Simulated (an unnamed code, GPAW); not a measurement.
# CrTe2 (model structure) sheet: optical absorption

A sheet has no bulk dielectric constant, so the results for CrTe2 (model structure) are given per area. The structure is a model built here, which may or may not match a known phase. The cell is first relaxed with the unnamed code.

Method: DFT, LDA, plane-wave PAW (GPAW data sets), scalar-relativistic, RPA, optical limit, in GPAW 26.7.0.

## 1. The structure

The cell holds 3 atoms: 2 Te and 1 Cr. Its edges and angles: a = 3.830 Å, b = 3.830 Å, c = 29.995 Å, α = 90.0°, β = 90.0°, γ = 120.0°. All Se replaced by Te in a single layer of CrSe2. Vacuum lies along c. The height across the vacuum is the one that the program set for its solve, not the one typed.

## 2. Relaxation

Spectra hang on bond lengths, so the cell is first brought to its minimum.

This step: DFT, LDA, plane-wave PAW, default files, scalar-relativistic, relaxation (unnamed code).

input.yaml

```yaml
crystal:
  lattice:
    - [3.8296735378, 0.0, 0.0]
    - [-1.9148367689, 3.3165945719, 0.0]
    - [0.0, 0.0, 18.85359552]
  atoms:
    - { symbol: Te, position: [0.0, 0.0, 0.5821473] }
    - { symbol: Te, position: [0.6666666667, 0.3333333333, 0.4178527] }
    - { symbol: Cr, position: [0.3333333333, 0.6666666667, 0.5], spin: 3.0 }
  periodic: [true, true, false]
magnetization:
  spin_polarized: true
kpoints:
  mp_grid: { grid: [7, 7, 1] }
scf:
  occupations: { method: fermi_dirac, width: 0.05 }
hamiltonian:
  xc: lda
output:
  forces: true
  stress: true
  write_density: true
  write_potential: true
  elf: true
  volumetric_format: npy
relax:
  f_tol: 0.02
  max_steps: 50
  cell: {}
```

The run is started by

```console
dft run input.yaml --threads 1 --pin off --max-ram 4096MiB --backend cpu --events-out ev --progress --plain --runs-dir out
```

Numbers of over 12 decimals in the logs are rounded to 6 here.

Log:

```text
Warning: crystal.periodic: the lattice vector that does not repeat stood 0.000° off the slab's normal, 18.854 Å along it as the deck builds it. The run solves the slab on a vector along the normal, 29.995 Å long, with every atom where it was (on the deck's vector they left 15.76 Å outside them, and the widest stretch free of ions among them is 1.55 Å). A fractional position that the run reports is one of the run's ce [...]
crystal.periodic: the lattice vector that does not repeat stood 0.000° off the slab's normal, 18.854 Å along it as the deck builds it. The run solves the slab on a vector along the normal, 29.995 Å long, with every atom where it was (on the deck's vector they left 15.76 Å outside them, and the widest stretch free of ions among them is 1.55 Å). A fractional position that the run reports is one of the run's cell, which [...]
Engine: dft, aarch64-unknown-linux-gnu
Pseudopotentials: kind: paw
Pseudopotential: Te, paw, valence charge 16, recommended cutoff 420 eV (normal), Te.paw
Pseudopotential: Cr, paw, valence charge 14, recommended cutoff 420 eV (normal), Cr.paw
Functional definition: SPW92
  exchange = slater_x
  correlation = pw_c
Crystal: 3 atoms, lattice volume = 380.982 Å³
Basis set: ecut = 420 eV, 7445 PW (Γ)
Bands: 30, of which v1, the nominal top of the filled ones, is band 23 counted from 1 (22 counted from 0)
Symmetry: 12 space group operations
Space group: P-3m1 (ITA 164), of the structure as read, at distance tolerance 7.2e-5 Å
Magnetic group: BNS 164.85 (UNI 1315), of the structure as read, at distance tolerance 7.2e-5 Å
k-points: 8 of 49
Non-local potential: Te, projectors of the file, l = 0: 2, l = 1: 2, l = 2: 2, l = 3: 2
Non-local potential: Cr, projectors of the file, l = 0: 3, l = 1: 2, l = 2: 3, l = 3: 1
PAW form: soft (Blöchl's): semilocal exchange-correlation on the pseudo side does not see the compensation charge
PAW frozen core: Te, regenerated for the run's functional, and the local potential with it (the file was generated under x = pbe(κ = 0.804, μ = 0.219515), c = pbe(β = 0.066725))
PAW frozen core: Cr, regenerated for the run's functional, and the local potential with it (the file was generated under x = pbe(κ = 0.804, μ = 0.219515), c = pbe(β = 0.066725))
PAW one-centre angular grid: Te, 590 points (default); XC on 64 Gauss nodes
PAW one-centre angular grid: Cr, 590 points (default); XC on 64 Gauss nodes
Initial density: superposition of atomic densities (neutral atoms: chi_scale 0, normalization atom)
Starting moments: Σ|m| = 3 μB on 1 of 3 sites
Initial wavefunctions: pseudopotential atomic-orbital guess
Functional: x = slater, c = lda
SCF iter   1: F=—  HF=-16978.107670 eV  |F-HF|=—  |Δ(HF+E_count)|=         —  Δρ=2.18e-2 (↑2.18e-2 ↓1.46e-2)  dr2=4.97e0  dr2_m=1.38e-1  M=2.239 μB ∫|m|=2.938 μB  β_m=0.30  ethr=3.10e-3  ⟨swp⟩=16.8  Hψ=3485  notcnv=0
Mixer restart at iter 1: flushing history
preconditioner: auto → LDOS  [metal: Δε(μ)=0.092 eV  Ē_g=7.862 eV  σ=0.050 eV  W_gap=0.41  n_scr=36 (ndim 8)  ℏωp=8.1 eV  f_vac=0.754  D(μ)=3.18/eV (n_scr^D=10)]
spin=Collinear: LDOS preconditioning applied to the charge; magnetization (m = ρ↑ − ρ↓) channel mixes plain (no charge-response kernel on spin).
SCF iter   2: F=—  HF=-16977.379496 eV  |F-HF|=—  |Δ(HF+E_count)|=   7.28e-1  Δρ=1.03e-2 (↑1.03e-2 ↓1.03e-2)  dr2=1.70e0  dr2_m=4.53e-2  M=2.302 μB ∫|m|=3.015 μB  β_m=0.47  ethr=3.10e-3  ⟨swp⟩=3.5  Hψ=995  notcnv=0  defer=29
SCF iter   3: F=—  HF=-16977.182773 eV  |F-HF|=—  |Δ(HF+E_count)|=   1.97e-1  Δρ=3.73e-3 (↑2.02e-3 ↓3.73e-3)  dr2=5.79e-2  dr2_m=2.02e-2  M=2.326 μB ∫|m|=3.127 μB  β_m=0.62  ethr=3.10e-3  ⟨swp⟩=3.1  Hψ=790  notcnv=0  defer=29
SCF iter   4: F=—  HF=-16977.200312 eV  |F-HF|=—  |Δ(HF+E_count)|=         —  Δρ=2.00e-3 (↑2.00e-3 ↓1.51e-3)  dr2=2.68e-3  dr2_m=1.02e-2  M=2.332 μB ∫|m|=3.266 μB  β_m=0.62  ethr=1.26e-4  ⟨swp⟩=3.5  Hψ=1149  notcnv=0  defer=29
SCF iter   5: F=—  HF=-16977.199478 eV  |F-HF|=—  |Δ(HF+E_count)|=   8.34e-4  Δρ=7.58e-4 (↑7.58e-4 ↓5.64e-4)  dr2=3.24e-4  dr2_m=1.49e-3  M=2.331 μB ∫|m|=3.275 μB  β_m=0.80  ethr=5.82e-6  ⟨swp⟩=3.6  Hψ=1071  notcnv=0  defer=29
SCF iter   6: F=—  HF=-16977.199281 eV  |F-HF|=—  |Δ(HF+E_count)|=   1.98e-4  Δρ=4.69e-5 (↑3.81e-5 ↓4.69e-5)  dr2=3.02e-5  dr2_m=8.09e-7  M=2.330 μB ∫|m|=3.279 μB  β_m=0.77  ethr=7.04e-7  ⟨swp⟩=3.3  Hψ=994  notcnv=0  defer=29
SCF iter   7: F=—  HF=-16977.199287 eV  |F-HF|=—  |Δ(HF+E_count)|=   6.64e-6  Δρ=1.53e-5 (↑1.29e-5 ↓1.53e-5)  dr2=2.97e-6  dr2_m=7.25e-8  M=2.330 μB ∫|m|=3.279 μB  β_m=0.72  ethr=6.56e-8  ⟨swp⟩=2.9  Hψ=911  notcnv=0  defer=29
SCF iter   8: F=—  HF=-16977.199290 eV  |F-HF|=—  |Δ(HF+E_count)|=   2.54e-6  Δρ=2.09e-6 (↑2.09e-6 ↓1.75e-6)  dr2=1.88e-8  dr2_m=4.19e-9  M=2.330 μB ∫|m|=3.279 μB  β_m=0.81  ethr=6.46e-9  ⟨swp⟩=2.9  Hψ=928  notcnv=0  defer=29
iter 9 did not close the SCF: its close was put off for the exchange–correlation potential of the local minority spin (scf_convergence_deferred on its scf_iter line)
SCF iter   9: F=-16977.199290 eV  HF=-16977.199290 eV  |F-HF|=2.80e-9  |Δ(HF+E_count)|=   2.48e-7  Δρ=6.35e-7 (↑4.65e-7 ↓6.35e-7)  dr2=4.17e-9  dr2_m=5.63e-10  M=2.330 μB ∫|m|=3.279 μB  β_m=0.75  ethr=4.09e-11  ⟨swp⟩=9.9  Hψ=3801  notcnv=0
SCF iter  10: F=-16977.199290 eV  HF=-16977.199290 eV  |F-HF|=5.82e-11  |Δ(HF+E_count)|=  4.22e-10  Δρ=1.95e-7 (↑6.95e-8 ↓1.95e-7)  dr2=2.50e-10  dr2_m=3.92e-11  M=2.330 μB ∫|m|=3.279 μB  ethr=9.06e-12  ⟨swp⟩=7.8  Hψ=2702  notcnv=0
SCF 1 converged in 10 iterations: F = -16977.199290 eV  dr2 = 2.50e-10
  greatest PAW one-centre occupation: 1.000 electrons in one spin orbital (limit 2), on the Cr atom at site 2 (counted from 0), in its partial waves of l = 0
relax step   1: F+E_penalty+E_count = -16977.19928997 eV  Δ(F+E_penalty+E_count) = +0.000e0 eV  max|allowed force component| = 3.262e-1 eV/Å  Δτ_max = 0.0000 Å  P = -4.266 N/m  Ω = 380.982 Å³  fix = [c, alpha, beta]  reactions: c -0.000 N/m  (10 SCF iters, dr2 threshold 1.00e-7 eV, accepted)
Crystal: 3 atoms, lattice volume = 349.252 Å³
Basis set: ecut = 420 eV, 6785 PW (Γ)
Initial density: handed on by an earlier stage of this run
Starting moments: Σ|m| = 3 μB on 1 of 3 sites; this step starts from the density that it was given
Initial wavefunctions: those handed on with the density
iter 1 solved again at ethr=6.64e-5 eV; its pass at ethr=3.10e-3 eV (dr2=3.05e-2 eV) is discarded
[...]
relax step   4: F+E_penalty+E_count = -16977.40388873 eV  Δ(F+E_penalty+E_count) = -3.300e-2 eV  max|allowed force component| = 3.131e-2 eV/Å  Δτ_max = 0.0718 Å  P = -0.095 N/m  Ω = 335.821 Å³  energy of the carried Pulay correction = +3.260e-3 eV  fix = [c, alpha, beta]  reactions: c -0.000 N/m  (7 SCF iters, dr2 threshold 3.00e-7 eV, accepted)
[...]
relax step   5: F+E_penalty+E_count = -16977.40401547 eV  Δ(F+E_penalty+E_count) = -1.267e-4 eV  max|allowed force component| = 6.266e-3 eV/Å  Δτ_max = 0.0037 Å  P = +0.021 N/m  Ω = 335.604 Å³  energy of the carried Pulay correction = +3.277e-3 eV  fix = [c, alpha, beta]  reactions: c +0.000 N/m  (6 SCF iters, dr2 threshold 6.13e-8 eV, accepted)
Initial wavefunctions: pseudopotential atomic-orbital guess (no wavefunctions were taken with the density)
iter 1 solved again at ethr=1.19e-6 eV; its pass at ethr=3.10e-3 eV (dr2=5.49e-4 eV) is discarded
SCF iter   1: F=—  HF=-16977.401713 eV  |F-HF|=—  |Δ(HF+E_count)|=         —  Δρ=3.46e-5 (↑3.46e-5 ↓3.27e-5)  dr2=4.09e-6  dr2_m=2.16e-7  M=2.325 μB ∫|m|=2.971 μB  β_m=0.65  ethr=1.19e-6  ⟨swp⟩=5.4  Hψ=5209  notcnv=0
preconditioner: auto → LDOS  [metal: Δε(μ)=0.051 eV  Ē_g=7.790 eV  σ=0.050 eV  W_gap=0.25  n_scr=14 (ndim 8)  ℏωp=8.6 eV  f_vac=0.754  D(μ)=2.10/eV (n_scr^D=10)]
spin=Collinear: LDOS preconditioning applied to the charge; magnetization (m = ρ↑ − ρ↓) channel mixes plain (no charge-response kernel on spin).
SCF iter   2: F=—  HF=-16977.401774 eV  |F-HF|=—  |Δ(HF+E_count)|=   6.16e-5  Δρ=1.97e-5 (↑1.97e-5 ↓1.31e-5)  dr2=2.58e-6  dr2_m=8.88e-8  M=2.325 μB ∫|m|=2.971 μB  β_m=0.57  ethr=8.88e-9  ⟨swp⟩=3.2  Hψ=981  notcnv=0
SCF iter   3: F=—  HF=-16977.401774 eV  |F-HF|=—  |Δ(HF+E_count)|=   7.01e-7  Δρ=4.38e-6 (↑3.05e-6 ↓4.38e-6)  dr2=1.44e-7  dr2_m=1.27e-8  M=2.325 μB ∫|m|=2.971 μB  β_m=0.60  ethr=5.60e-9  ⟨swp⟩=2.3  Hψ=635  notcnv=0
SCF iter   4: F=—  HF=-16977.401774 eV  |F-HF|=—  |Δ(HF+E_count)|=   1.94e-7  Δρ=1.63e-6 (↑8.05e-7 ↓1.63e-6)  dr2=1.26e-8  dr2_m=1.22e-9  M=2.325 μB ∫|m|=2.971 μB  β_m=0.65  ethr=3.13e-10  ⟨swp⟩=3.5  Hψ=974  notcnv=0
SCF iter   5: F=—  HF=-16977.401774 eV  |F-HF|=—  |Δ(HF+E_count)|=   7.54e-8  Δρ=1.30e-6 (↑1.30e-6 ↓4.84e-7)  dr2=3.74e-9  dr2_m=1.99e-9  M=2.325 μB ∫|m|=2.971 μB  β_m=0.62  ethr=2.74e-11  ⟨swp⟩=3.3  Hψ=977  notcnv=0
SCF iter   6: F=—  HF=-16977.401774 eV  |F-HF|=—  |Δ(HF+E_count)|=   6.64e-9  Δρ=6.10e-7 (↑6.10e-7 ↓1.31e-7)  dr2=6.34e-10  dr2_m=3.94e-10  M=2.325 μB ∫|m|=2.971 μB  β_m=0.63  ethr=8.14e-12  ⟨swp⟩=3.9  Hψ=1060  notcnv=0
SCF iter   7: F=—  HF=-16977.401774 eV  |F-HF|=—  |Δ(HF+E_count)|=  6.55e-11  Δρ=1.35e-7 (↑1.35e-7 ↓3.79e-8)  dr2=5.17e-11  dr2_m=1.59e-11  M=2.325 μB ∫|m|=2.971 μB  β_m=0.63  ethr=1.38e-12  ⟨swp⟩=2.4  Hψ=889  notcnv=0
SCF iter   8: F=—  HF=-16977.401774 eV  |F-HF|=—  |Δ(HF+E_count)|=  1.42e-10  Δρ=3.14e-8 (↑3.14e-8 ↓1.05e-8)  dr2=2.47e-12  dr2_m=6.98e-13  M=2.325 μB ∫|m|=2.971 μB  β_m=0.61  ethr=1.00e-12  ⟨swp⟩=1.7  Hψ=545  notcnv=0
SCF iter   9: F=—  HF=-16977.401774 eV  |F-HF|=—  |Δ(HF+E_count)|=  1.46e-11  Δρ=6.94e-9 (↑6.94e-9 ↓4.25e-9)  dr2=2.32e-13  dr2_m=4.87e-14  M=2.325 μB ∫|m|=2.971 μB  β_m=0.57  ethr=1.00e-12  ⟨swp⟩=1.9  Hψ=573  notcnv=0
SCF iter  10: F=-16977.401774 eV  HF=-16977.401774 eV  |F-HF|=0.00e0  |Δ(HF+E_count)|=  3.27e-11  Δρ=3.11e-9 (↑3.11e-9 ↓1.37e-9)  dr2=7.89e-14  dr2_m=3.66e-15  M=2.325 μB ∫|m|=2.971 μB  ethr=1.00e-12  ⟨swp⟩=9.6  Hψ=2690  notcnv=0
SCF 6 converged in 10 iterations: F = -16977.401774 eV  dr2 = 7.89e-14
relax step   6: F+E_penalty+E_count = -16977.40177379 eV  Δ(F+E_penalty+E_count) = +2.242e-3 eV  max|allowed force component| = 6.517e-3 eV/Å  Δτ_max = 0.0000 Å  P = +0.001 N/m  Ω = 335.604 Å³  fix = [c, alpha, beta]  reactions: c +0.000 N/m  stress off target by 1.24e-3 N/m on what of the cell is left free  SCF on the basis re-selected at this cell (its energy is not comparable with the rows above)  (10 SCF iters)
basis re-selected at this cell: Δ(F+E_penalty+E_count) = +2.242e-3 eV, ΔP = -0.019 N/m vs the last step (what re-selecting the basis moved, of the pressure what is left beyond the Pulay correction that the steps carried, after the strain that the cell walked since its last selection, with what the two solves' SCF thresholds leave and, on support functions, any second-order correction that the steps lacked; it is no measure of the basis error at this ecutwfc). The dense FFT grid was sized anew with the basis: this SCF ran on 25×25×216 points, the steps before it on 27×27×216, so part of this shift can come from that change (see relax.cell in the input reference). [rest of the remark cut]
WARN: The output density's exchange-correlation potential varies sharply where the density is thin. Do not read a vacuum level from v_tot or v_xc, or from such a field of the output density. On a cell that repeats whose density bears no net charge and no dipole along the vacuum's axis use v_es (v_loc + v_h of the components); under efield.dipole_correction with no amplitude use v_es + v_field, which holds any externa [...]
SCF converged after 10 iterations
Magnetization: 2.3254 μB (24.1627 up, 21.8373 down)
Absolute magnetization: 2.9755 μB (∫|ρ↑−ρ↓|, with the PAW one-centre terms)
Spin contamination: 0.1645 ħ² per cell (⟨S²⟩ above its minimum at these occupations)
Per-site moments (μB) at R_I (Å): [(-0.096849, 1.085084), (-0.096849, 1.085084), (2.419016, 1.085084)]
Free energy (F): -16977.401774 eV
Harris-Foulkes:  -16977.401774 eV  (|F-HF|=0.00e0)
Internal energy: -16977.385137 eV  (E = F + TS)
E sigma→0 (E₀):  -16977.393456 eV
Entropy (-TS):   -0.016636 eV (-5.545 meV/atom)
Fermi energy:    -5.171878 eV
--- Per-component energies (eV) ---
  E_band       = -1436.480847
  E_kinetic    = 708.754192
  E_local      = -103880.179942  (includes V_loc(G=0)·N_el)
  E_nonlocal   = -521.993863
  E_hartree    = 51827.007789
  E_xc         = -386.093198
  E_vxc        = -387.269206  (∫ρ·V_xc dr)
  E_paw        = -10164.260409  (= ΣΔE_a)
  E_vpaw       = -1009.807519  (= ΣTr[D̂ρ^β])
  E_aug_tail   = -0.000074  (compensation charges beyond the density's cutoff)
  E_ewald      = 45437.657919
  E_core_change = 1.722447  (= ΣΔE_core)
  E_smearing   = -0.016636  (= −TS)
  E_closure    = 0.000000  (closes the sum)
  Σ components = -16977.401774   (vs F -16977.401774, Δ=0.00e0)
--- Forces (eV/Å), atoms counted from 1 ---
  atom   1  Te     0.00000000     0.00000000     0.00651725
  atom   2  Te     0.00000000    -0.00000000    -0.00651725
  atom   3  Cr    -0.00000000     0.00000000     0.00000000
  max |Σ_I F_I| component: 6.53e-25 eV/Å
--- 2D stress c σ (N/m, compression-positive) ---
        0.001245      -0.000000       0.000000
       -0.000000       0.001245       0.000000
        0.000000       0.000000       0.000000
  P = ½ c Tr σ = 0.0012 N/m
--- Band table (eV; the first three rows and the last of 16) ---
  k-point 0 ↑: bands = [... 19 lower, -6.5245, -6.2930, -6.2930, -6.0412, -3.5072, -3.5072, -1.8539, -1.8539, ... 3 higher]
  k-point 1 ↑: bands = [... 19 lower, -6.7595, -6.4416, -6.1850, -5.9918, -4.5524, -3.7913, -3.1777, -2.1837, ... 3 higher]
  k-point 2 ↑: bands = [... 19 lower, -7.4153, -6.5120, -6.3894, -6.2498, -5.2082, -4.5784, -3.6488, -2.4888, ... 3 higher]
  k-point 7 ↓: bands = [... 19 lower, -7.8859, -7.1314, -6.7815, -3.7459, -3.5446, -3.3579, -2.8988, -2.1169, ... 3 higher]
  the weakly bound empty levels are not read free of the cell's end (no_gap_told)
--- Relaxed structure (5 steps of the walk, 5 accepted, 1 SCFs on fresh bases) ---
  F+E_penalty+E_count = -16977.40177379 eV   max|allowed force component| = 6.517e-3 eV/Å   (the final SCF, on the basis selected at the relaxed cell)
  cell:  # Å, volume = 335.6041 Å³
    - [3.594374, 0, 0]
    - [-1.797187, 3.112819, 0]
    - [0, 0, 29.995088]
  atoms:
    - { symbol: Te, position: [1.3088427267205414e-18, 0, 0.368170] }
    - { symbol: Te, position: [0.666667, 0.333333, 0.260386] }
    - { symbol: Cr, position: [0.333333, 0.666667, 0.314278] }
```

Elapsed: 62 s, on 1 thread of Arm Neoverse V2, shared host; peak memory 0.64 GiB.

With the open boundary the program solves in a cell lengthened to 30.0 Å along the normal; volumes below are of that cell.

The steps of the relaxation:

```csv
step,energy less that of the first step (eV),largest force component (eV/Å),volume (Å³)
1,0.0000,0.3262,380.98
2,-0.1648,0.4194,349.25
3,-0.1716,0.3050,321.62
4,-0.2046,0.0313,335.82
5,-0.2047,0.0063,335.60
6*,-0.2025,0.0065,335.60
```

Relaxation steps marked * repeat the geometry before them on a plane-wave basis chosen anew for their cell, so energy and pressure can jump there.

The run keeps the 12 symmetry operations that it works with, so distortions that break them were not tested.

```csv
cell as run,before,after,change
a (Å),3.830,3.594,-6.1 %
b (Å),3.830,3.594,-6.1 %
```

The atoms that moved most (Å, along periodic axes as changes of fractional coordinates times the final cell, across vacuum about the mean position):

```csv
atom,dx,dy,dz,length
Te2,0.000,0.000,-0.068,0.068
Te1,0.000,0.000,0.068,0.068
```

The relaxed structure:

```cif
data_structure
_symmetry_space_group_name_H-M 'P 1'
_symmetry_Int_Tables_number 1
_cell_length_a 3.5944
_cell_length_b 3.5944
_cell_length_c 29.9951
_cell_angle_alpha 90.000
_cell_angle_beta 90.000
_cell_angle_gamma 120.000
_cell_volume 335.60
loop_
_atom_site_label
_atom_site_type_symbol
_atom_site_fract_x
_atom_site_fract_y
_atom_site_fract_z
_atom_site_occupancy
Te1 Te 0.00000 0.00000 0.36817 1
Te2 Te 0.66667 0.33333 0.26039 1
Cr3 Cr 0.33333 0.66667 0.31428 1
```

The relaxation ends with a largest force component of 0.0065 eV/Å.

(Continued in part 2 of 2.)

[Machine, clock and banner lines and Python warnings are left out of the logs.]

[Logs are printed without paths, hosts, clocks, repeated set-up lines and the standing remarks that a program may print on its own settings, such as how far it seeks lower states.]

[Hosts, paths, dates, database ids (printed as entryN), source tags and the programs' standing remarks are cut or masked in the printed files.]
